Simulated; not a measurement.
## CaC2: band edges, effective masses and transport

How do electrons and holes move in CaC2? Find the band edges, their curvature and the transport coefficients against doping.

Program: an electronic-structure code. Level of theory: DFT PBEsol, scalar-relativistic, plane waves, PAW. Results are calculated unless marked as measured.

## 1. The structure

It takes space group Immm (No. 71, orthorhombic). Conventional cell: a = 3.790 Å, b = 4.887 Å, c = 5.360 Å, α = 90.00°, β = 90.00°, γ = 90.00°. Ca has 8 C at 2.62 to 2.75 Å nearest. Nearest to C lie 1 C at 1.26 Å and 4 Ca at 2.62 to 2.75 Å. Farther neighbours are not listed.

## 2. A first look on a coarse mesh

A cheap first run: it tells metal from semiconductor and sets the mesh and the occupations of what follows.

The input, input.yaml:

```yaml
crystal:
  lattice:
    - [-1.894877, 2.443261, 2.680131]
    - [1.894877, -2.443261, 2.680131]
    - [1.894877, 2.443261, -2.680131]
  atoms:
    - { symbol: Ca, position: [0.0, 0.0, 0.0] }
    - { symbol: C, position: [0.371239, 0.5, 0.871239] }
    - { symbol: C, position: [0.628761, 0.5, 0.128761] }
kpoints:
  mp_grid: { grid: [6, 6, 6] }
hamiltonian:
  xc: pbesol
scf:
  occupations: { method: gaussian, width: 0.1 }
output:
  forces: true
  stress: true
  eigenvalues: true
```

The run is started by

```console
> dft run input.yaml --threads 16 --pin off --max-ram 61440MiB --backend cuda --events-out ev --progress --plain --runs-dir out --max-vram 78GiB
```

Numbers of over 12 decimals in the logs are rounded to 6 here.

The log of the run:

```text
Engine: dft, aarch64-unknown-linux-gnu
Pseudopotentials: kind: paw
Pseudopotential: Ca, paw, valence charge 10, recommended cutoff 420 eV (normal), Ca.paw
Pseudopotential: C, paw, valence charge 4, recommended cutoff 420 eV (normal), C.paw
Functional definition: PBEsol
  exchange = pbesol_x
  correlation = pbesol_c
device memory: the entry about to start is reckoned to put 1.2 GiB on a device that reports 182.5 GiB free (of which the cap on the GPU budget leaves the run 78.0 GiB)
GPU FFT provider: cuFFT
GPU libraries: cuBLAS 13.8.1, cuFFT 12.4.0, cuSOLVER 12.3.2
GPU matrix products: emulated (plane waves: as basis.precision tells), large ones in fixed point in workspaces of 1.00 GiB
Crystal: 3 atoms, lattice volume = 49.633 Å³
Basis set: ecut = 420 eV, 971 PW (Γ), exchange–correlation on 60×60×60 points (8 copies of the dense FFT grid, shifted against one another)
Bands: 13, of which v1, the nominal top of the filled ones, is band 9 counted from 1 (8 counted from 0)
Symmetry: 8 space group operations
Space group: Immm (ITA 71), of the structure as read, at distance tolerance 3.7e-5 Å
k-points: 46 of 216
Non-local potential: Ca, projectors of the file, l = 0: 3, l = 1: 2, l = 2: 2
Non-local potential: C, projectors of the file, l = 0: 2, l = 1: 2, l = 2: 1
PAW form: soft (Blöchl's): semilocal exchange-correlation on the pseudo side does not see the compensation charge
PAW frozen core: Ca, regenerated for the run's functional, and the local potential with it (the file was generated under x = pbe(κ = 0.804, μ = 0.219515), c = pbe(β = 0.066725))
PAW frozen core: C, regenerated for the run's functional, and the local potential with it (the file was generated under x = pbe(κ = 0.804, μ = 0.219515), c = pbe(β = 0.066725))
PAW one-centre angular grid: Ca, 110 points (default); XC on 64 Gauss nodes
PAW one-centre angular grid: C, 110 points (default); XC on 64 Gauss nodes
Initial density: superposition of atomic densities (neutral atoms: chi_scale 0, normalization atom), corrected by the library's trained network
Initial wavefunctions: pseudopotential atomic-orbital guess
GPU buffer pool allocated for 27000 grid points (all kernels)
GPU transforms: local potential and band sums: pruned to the plane-wave sphere, on 27×27×27
Functional: x = pbesol(κ = 0.804, μ = 0.123457), c = pbesol(β = 0.046)
SCF iter   1: F=—  HF=-2286.874211 eV  |F-HF|=—  |Δ(HF+E_count)|=         —  Δρ=6.04e-3  dr2=2.01e-2  ethr=1.77e-3  ⟨swp⟩=6.2  Hψ=3855  notcnv=0
preconditioner: auto → none  [insulator: Δε(μ)=2.267 eV  Ē_g=15.127 eV  σ=0.100 eV  W_gap=1.00  n_scr=12 (ndim 8)  ℏωp=21.1 eV  f_vac=0.000  D(μ)=0.00/eV (n_scr^D=0)  ε∞_Penn≈2.9]
SCF iter   2: F=—  HF=-2286.869382 eV  |F-HF|=—  |Δ(HF+E_count)|=   4.83e-3  Δρ=1.60e-3  dr2=1.32e-3  ethr=1.12e-4  ⟨swp⟩=2.4  Hψ=1168  notcnv=0
SCF iter   3: F=—  HF=-2286.869729 eV  |F-HF|=—  |Δ(HF+E_count)|=   3.47e-4  Δρ=4.00e-4  dr2=4.03e-5  ethr=7.31e-6  ⟨swp⟩=3.0  Hψ=1011  notcnv=0
SCF iter   4: F=—  HF=-2286.869820 eV  |F-HF|=—  |Δ(HF+E_count)|=   9.05e-5  Δρ=5.88e-5  dr2=1.53e-6  ethr=2.24e-7  ⟨swp⟩=2.9  Hψ=1007  notcnv=0
iter 5 did not close the SCF: its close was put off for the readings that it lacked (scf_convergence_deferred on its scf_iter line)
SCF iter   5: F=-2286.869821 eV  HF=-2286.869821 eV  |F-HF|=1.13e-8  |Δ(HF+E_count)|=   7.52e-7  Δρ=1.08e-5  dr2=5.92e-8  ethr=8.48e-9  ⟨swp⟩=2.0  Hψ=1005  notcnv=0
SCF iter   6: F=-2286.869821 eV  HF=-2286.869821 eV  |F-HF|=1.07e-8  |Δ(HF+E_count)|=   1.08e-8  Δρ=4.09e-6  dr2=1.34e-8  ethr=3.29e-10  ⟨swp⟩=3.3  Hψ=2846  notcnv=0
SCF 1 converged in 6 iterations: F = -2286.869821 eV  dr2 = 1.34e-8
  greatest PAW one-centre occupation: 0.996 electrons in one spin orbital (limit 2), on the Ca atom at site 0 (counted from 0), in its partial waves of l = 0
SCF converged after 6 iterations
Free energy (F): -2286.869821 eV
Harris-Foulkes:  -2286.869821 eV  (|F-HF|=1.07e-8)
Internal energy: -2286.869821 eV  (E = F + TS)
E sigma→0 (E₀):  -2286.869821 eV
Fermi energy:    5.240861 eV
--- Per-component energies (eV) ---
  E_band       = -158.530996
  E_kinetic    = 449.128333
  E_local      = -982.942522  (includes V_loc(G=0)·N_el)
  E_nonlocal   = 120.641204
  E_hartree    = 308.862914
  E_xc         = -228.940329
  E_vxc        = -285.819998  (∫ρ·V_xc dr)
  E_paw        = -1026.628173  (= ΣΔE_a)
  E_vpaw       = -77.263282  (= ΣTr[D̂ρ^β])
  E_aug_tail   = 0.000007  (compensation charges beyond the density's cutoff)
  E_ewald      = -927.152248
  E_core_change = 0.160995  (= ΣΔE_core)
  E_smearing   = -0.000000  (= −TS)
  E_closure    = -0.000000  (closes the sum)
  Σ components = -2286.869821   (vs F -2286.869821, Δ=0.00e0)
--- Forces (eV/Å), atoms counted from 1 ---
  atom   1  Ca     0.00000000     0.00000000     0.00000000
  atom   2  C      0.00000000     0.01563437     0.00000000
  atom   3  C      0.00000000    -0.01563437     0.00000000
  max |Σ_I F_I| component: 0.00e0 eV/Å
--- Stress (GPa, compression-positive) ---
       -2.250331       0.000000       0.000000
        0.000000      -2.407646       0.000000
        0.000000       0.000000      -2.550380
  P = ⅓ Tr σ = -2.4028 GPa (-24.028 kbar)
--- Band table (eV; the first three rows and the last of 46) ---
  k-point 0: bands = [... 5 lower, 1.8223, 1.8677, 3.5677, 3.8246, 6.4148, 7.6767, 9.6417, 9.9589]
  k-point 1: bands = [... 5 lower, 0.9623, 2.6126, 3.3430, 3.5738, 6.7454, 8.3025, 9.8254, 10.1175]
  k-point 2: bands = [... 5 lower, 0.6174, 2.7627, 3.0559, 3.4112, 6.7937, 8.4592, 10.5241, 10.8516]
  k-point 45: bands = [... 5 lower, 0.7052, 1.9223, 3.0325, 3.2464, 8.4175, 8.9346, 10.7762, 11.3725]
```

Elapsed: 1.1 s, on 1 × NVIDIA GB200 with 16 threads of Arm Neoverse V2, shared host; peak memory 0.97 GiB; 1.5 s of CPU time.

The column dr2 measures how far the density is from self-consistency, as an energy; F and HF (Harris–Foulkes) agree once it is small.

This step gave:

* free energy: -2286.8698 eV
* pressure: -2.403 GPa
* energy per atom: -762.2899 eV
* volume per atom: 16.54 Å³/atom
* VBM k: 0.1667, -0.3333, 0.3333
* CBM k: 0, 0, 0
* gap on the ground-state mesh: 2.354 eV
* direct gap on the ground-state mesh: 2.590 eV

The cell starts stretched (-2.4 GPa), and the mesh shows a gap of 2.35 eV.

## 3. Relaxation

Band edges move by tens of meV for each per cent of volume, so cell and ions are relaxed before anything is read from the bands.

input.yaml, the sections that differ from step 2:

```yaml
kpoints:
  mp_grid: { grid: [10, 10, 10] }
scf:
  occupations: { method: gaussian, width: 0.02 }
relax:
  adjacent_minimum: "off"
  f_tol: 0.005
  max_steps: 80
  cell: { stress_tol: 0.05 }
# crystal, hamiltonian, output: as in step 2
```

The log of the run:

```text
[...]
Crystal: 3 atoms, lattice volume = 49.633 Å³
Basis set: ecut = 420 eV, 971 PW (Γ), exchange–correlation on 60×60×60 points (8 copies of the dense FFT grid, shifted against one another)
Bands: 13, of which v1, the nominal top of the filled ones, is band 9 counted from 1 (8 counted from 0)
Symmetry: 8 space group operations
[...]
k-points: 171 of 1000
[...]
SCF iter   1: F=—  HF=-2286.874425 eV  |F-HF|=—  |Δ(HF+E_count)|=         —  Δρ=6.03e-3  dr2=2.01e-2  ethr=1.77e-3  ⟨swp⟩=6.5  Hψ=15013  notcnv=0
[...]
SCF iter   2: F=—  HF=-2286.869510 eV  |F-HF|=—  |Δ(HF+E_count)|=   4.91e-3  Δρ=1.59e-3  dr2=1.31e-3  ethr=1.12e-4  ⟨swp⟩=2.3  Hψ=4935  notcnv=0
[...]
SCF iter   6: F=-2286.869942 eV  HF=-2286.869942 eV  |F-HF|=9.38e-9  |Δ(HF+E_count)|=   1.22e-8  Δρ=3.77e-6  dr2=1.17e-8  ethr=2.91e-10  ⟨swp⟩=3.0  Hψ=8676  notcnv=0
SCF 1 converged in 6 iterations: F = -2286.869942 eV  dr2 = 1.17e-8
[...]
relax step   1: F+E_penalty+E_count = -2286.86994210 eV  Δ(F+E_penalty+E_count) = +0.000e0 eV  max|allowed force component| = 1.544e-2 eV/Å  Δτ_max = 0.0000 Å  P = -2.402 GPa  Ω = 49.633 Å³  (6 SCF iters, dr2 threshold 1.00e-7 eV, accepted)
[...]
Crystal: 3 atoms, lattice volume = 46.298 Å³
Basis set: ecut = 420 eV, 899 PW (Γ), exchange–correlation on 60×60×60 points (8 copies of the dense FFT grid, shifted against one another)
[...]
iter 1 solved again at ethr=8.27e-5 eV; its pass at ethr=3.10e-3 eV (dr2=1.49e-2 eV) is discarded
[...]
SCF iter   2: F=—  HF=-2286.882003 eV  |F-HF|=—  |Δ(HF+E_count)|=   4.78e-3  Δρ=1.83e-3  dr2=1.49e-3  ethr=8.20e-5  ⟨swp⟩=2.0  Hψ=3630  notcnv=0
[...]
SCF iter   6: F=-2286.881685 eV  HF=-2286.881685 eV  |F-HF|=4.85e-10  |Δ(HF+E_count)|=   7.96e-8  Δρ=2.05e-6  dr2=8.42e-10  ethr=6.95e-10  ⟨swp⟩=2.6  Hψ=7891  notcnv=0
SCF 2 converged in 6 iterations: F = -2286.881685 eV  dr2 = 8.42e-10
relax step   2: F+E_penalty+E_count = -2286.88168550 eV  Δ(F+E_penalty+E_count) = -1.174e-2 eV  max|allowed force component| = 1.908e-1 eV/Å  Δτ_max = 0.0109 Å  P = +1.725 GPa  Ω = 46.298 Å³  energy of the carried Pulay correction = +4.383e-3 eV  (6 SCF iters, dr2 threshold 3.00e-7 eV, accepted)
[...]
relax step   3: F+E_penalty+E_count = -2286.88795728 eV  Δ(F+E_penalty+E_count) = -6.272e-3 eV  max|allowed force component| = 1.083e-2 eV/Å  Δτ_max = 0.0068 Å  P = -0.118 GPa  Ω = 47.710 Å³  energy of the carried Pulay correction = +2.490e-3 eV  (6 SCF iters, dr2 threshold 3.00e-7 eV, accepted)
[...]
relax step   4: F+E_penalty+E_count = -2286.88810167 eV  Δ(F+E_penalty+E_count) = -1.444e-4 eV  max|allowed force component| = 4.133e-3 eV/Å  Δτ_max = 0.0003 Å  P = -0.009 GPa  Ω = 47.635 Å³  energy of the carried Pulay correction = +2.589e-3 eV  (6 SCF iters, dr2 threshold 9.30e-8 eV, accepted)
[...]
relax step   5: F+E_penalty+E_count = -2286.88595854 eV  Δ(F+E_penalty+E_count) = +2.143e-3 eV  max|allowed force component| = 1.705e-3 eV/Å  Δτ_max = 0.0000 Å  P = -0.077 GPa  Ω = 47.635 Å³  stress off target by 1.15e-1 GPa  SCF on the basis re-selected at this cell (its energy is not comparable with the rows above)  (6 SCF iters)
[...]
relax step   6: F+E_penalty+E_count = -2286.88606217 eV  Δ(F+E_penalty+E_count) = -1.036e-4 eV  max|allowed force component| = 4.251e-4 eV/Å  Δτ_max = 0.0001 Å  P = +0.004 GPa  Ω = 47.570 Å³  energy of the carried Pulay correction = +8.567e-5 eV  (6 SCF iters, dr2 threshold 3.30e-8 eV, accepted)
[...]
SCF iter   2: F=—  HF=-2286.885986 eV  |F-HF|=—  |Δ(HF+E_count)|=   1.65e-5  Δρ=2.30e-6  dr2=5.92e-10  ethr=7.55e-12  ⟨swp⟩=4.3  Hψ=5731  notcnv=0
[...]
SCF iter   8: F=-2286.885986 eV  HF=-2286.885986 eV  |F-HF|=0.00e0  |Δ(HF+E_count)|=  9.09e-13  Δρ=1.02e-9  dr2=2.89e-16  ethr=1.00e-12  ⟨swp⟩=3.0  Hψ=6741  notcnv=0
SCF 7 converged in 8 iterations: F = -2286.885986 eV  dr2 = 2.89e-16
relax step   7: F+E_penalty+E_count = -2286.88598604 eV  Δ(F+E_penalty+E_count) = +7.613e-5 eV  max|allowed force component| = 4.847e-4 eV/Å  Δτ_max = 0.0000 Å  P = +0.003 GPa  Ω = 47.570 Å³  stress off target by 9.55e-3 GPa  SCF on the basis re-selected at this cell (its energy is not comparable with the rows above)  (8 SCF iters)
basis re-selected at this cell: Δ(F+E_penalty+E_count) = +7.613e-5 eV, ΔP = -0.001 GPa vs the last step (what re-selecting the basis moved, of the pressure what is left beyond the Pulay correction that the steps carried, after the strain that the cell walked since its last selection, with what the two solves' SCF thresholds leave and, on support functions, any second-order correction that the steps lacked; it is no m [...]
SCF converged after 8 iterations
Free energy (F): -2286.885986 eV
[...]
Internal energy: -2286.885986 eV  (E = F + TS)
E sigma→0 (E₀):  -2286.885986 eV
Fermi energy:    5.568047 eV
[...]
--- Forces (eV/Å), atoms counted from 1 ---
  atom   1  Ca     0.00000000     0.00000000     0.00000000
  atom   2  C      0.00000000    -0.00048469     0.00000000
  atom   3  C      0.00000000     0.00048469     0.00000000
  max |Σ_I F_I| component: 5.42e-20 eV/Å
--- Stress (GPa, compression-positive) ---
        0.009547       0.000000       0.000000
        0.000000      -0.002809       0.000000
        0.000000       0.000000       0.002167
  P = ⅓ Tr σ = 0.0030 GPa (0.030 kbar)
--- Band table (eV; the first three rows and the last of 171) ---
  k-point 0: bands = [... 5 lower, 2.1716, 2.2233, 3.9556, 4.2047, 6.6605, 8.0178, 10.1558, 10.4430]
  k-point 1: bands = [... 5 lower, 1.6168, 2.7210, 3.8523, 4.0833, 6.8269, 8.3079, 10.3358, 10.3531]
  k-point 2: bands = [... 5 lower, 1.1610, 3.0458, 3.6447, 3.8662, 7.0891, 8.8470, 10.3267, 10.8218]
  k-point 170: bands = [... 5 lower, 1.0303, 2.2473, 3.3623, 3.5983, 8.8303, 9.3685, 11.2122, 11.9371]
--- Relaxed structure (5 steps of the walk, 5 accepted, 2 SCFs on fresh bases) ---
  F+E_penalty+E_count = -2286.88598604 eV   max|allowed force component| = 4.847e-4 eV/Å   (the final SCF, on the basis selected at the relaxed cell)
  cell:  # Å, volume = 47.5701 Å³
    - [-1.866550, 2.422225, 2.630387]
    - [1.866550, -2.422225, 2.630387]
    - [1.866550, 2.422225, -2.630387]
  atoms:
    - { symbol: Ca, position: [-1.1833389037416305e-19, 0, -1.1833389037416298e-19] }
    - { symbol: C, position: [0.370350, 0.5, 0.870350] }
    - { symbol: C, position: [0.629650, 0.500000, 0.129650] }
```

Run time: 6.2 s. Hardware: 1 × NVIDIA GB200 with 16 threads; peak memory 1 GiB; 22 s of CPU time.

Relaxation path:

| step | energy less that of the first step (eV) | largest force component (eV/Å) | pressure (GPa) | volume (Å³) |
| --- | --- | --- | --- | --- |
| 1 | 0.0000 | 0.0154 | -2.40 | 49.63 |
| 2 | -0.0117 | 0.1908 | 1.72 | 46.30 |
| 3 | -0.0180 | 0.0108 | -0.12 | 47.71 |
| 4 | -0.0182 | 0.0041 | -0.01 | 47.63 |
| 5 | -0.0160 | 0.0017 | -0.08 | 47.63 |
| 6 | -0.0161 | 0.0004 | 0.00 | 47.57 |
| 7* | -0.0160 | 0.0005 | 0.00 | 47.57 |

Relaxation steps marked * repeat the geometry before them on a plane-wave basis chosen anew for their cell, so energy and pressure can jump there. The log counts 2 steps on a newly chosen plane-wave basis, not all of them marked here; energy and pressure can jump at such steps.

Forces are held to the 8 operations that the run works with; a distortion that breaks them can't arise in this run.

| conventional cell, symmetrised | before | after | change |
| --- | --- | --- | --- |
| a (Å) | 3.790 | 3.733 | -1.5 % |
| b (Å) | 4.887 | 4.844 | -0.9 % |
| c (Å) | 5.360 | 5.261 | -1.9 % |
| volume (Å³/atom) | 16.54 | 15.86 | -4.2 % |

Final coordinates:

```cif
data_structure
_symmetry_space_group_name_H-M 'P 1'
_symmetry_Int_Tables_number 1
_cell_length_a 4.0336
_cell_length_b 4.0336
_cell_length_c 4.0336
_cell_angle_alpha 124.871
_cell_angle_beta 106.187
_cell_angle_gamma 98.597
_cell_volume 47.57
loop_
_atom_site_label
_atom_site_type_symbol
_atom_site_fract_x
_atom_site_fract_y
_atom_site_fract_z
_atom_site_occupancy
Ca1 Ca 0.00000 0.00000 0.00000 1
C2 C 0.37035 0.50000 0.87035 1
C3 C 0.62965 0.50000 0.12965 1
```

Numbers from this step:

- free energy: -2286.8860 eV
- pressure: 0.002968 GPa
- energy per atom: -762.2953 eV
- volume per atom: 15.86 Å³/atom
- VBM k: 0.2, -0.3000, 0.3
- gap on the ground-state mesh: 2.185 eV
- direct gap on the ground-state mesh: 2.456 eV

The relaxation ends with a largest force component of 4.9e-4 eV/Å and a pressure of 0.00 GPa.

## 4. Tighter thresholds

The runs that follow take small differences, which need a base closer to rest than an ordinary relaxation gives.

input.yaml, the sections that differ from step 3:

```yaml
crystal:
  lattice:
    - [-1.8665496542, 2.4222254663, 2.6303874498]
    - [1.8665496542, -2.4222254663, 2.6303874498]
    - [1.8665496542, 2.4222254663, -2.6303874498]
  atoms:
    - { symbol: Ca, position: [0.0, 0.0, 0.0] }
    - { symbol: C, position: [0.3703503395, 0.5, 0.8703503395] }
    - { symbol: C, position: [0.6296496605, 0.5, 0.1296496605] }
scf:
  occupations: { method: fixed }
relax:
  adjacent_minimum: "off"
  f_tol: 0.001
  max_steps: 60
  cell: { stress_tol: 0.01 }
# kpoints, hamiltonian, output: as in step 3
```

The log of the run:

```text
[...]
GPU FFT provider: cuFFT
GPU libraries: cuBLAS 13.8.1, cuFFT 12.4.0, cuSOLVER 12.3.2
[...]
Crystal: 3 atoms, lattice volume = 47.570 Å³
Basis set: ecut = 420 eV, 927 PW (Γ), exchange–correlation on 54×54×54 points (8 copies of the dense FFT grid, shifted against one another)
[...]
--- Relaxed structure (1 steps of the walk, 1 accepted, 1 SCFs on fresh bases) ---
[...]
cell:  # Å, volume = 47.5701 Å³
    - [-1.8665496542, 2.4222254663, 2.6303874498]
    - [1.8665496542, -2.4222254663, 2.6303874498]
    - [1.8665496542, 2.4222254663, -2.6303874498]
  atoms:
    - { symbol: Ca, position: [0.0, 0.0, 0.0] }
    - { symbol: C, position: [0.370350, 0.5, 0.8703503395] }
    - { symbol: C, position: [0.6296496605, 0.5, 0.129650] }
[key lines of the parts left out:]
SCF converged after 5 iterations
Free energy (F): -2286.885986 eV
Fermi energy:    4.475376 eV
P = ⅓ Tr σ = 0.0030 GPa (0.030 kbar)
```

It took 2.7 s on 1 × NVIDIA GB200 with 16 threads; peak memory 0.91 GiB; 7.8 s of CPU time.

Little changed from the start: no atom moved by 0.005 Å and no cell edge by 0.1 %.

This step gave:

```
pressure : 0.002966 GPa
```

[end of part 1 of 3]

[Launcher and loader lines and one remark on files are left out of these logs.]

[Logs are printed without paths, hosts, clocks, repeated set-up lines and the standing remarks that a program may print on its own settings, such as how far it seeks lower states.]

[Hosts, paths, dates, database ids (printed as entryN), source tags and the programs' standing remarks are cut or masked in the printed files.]
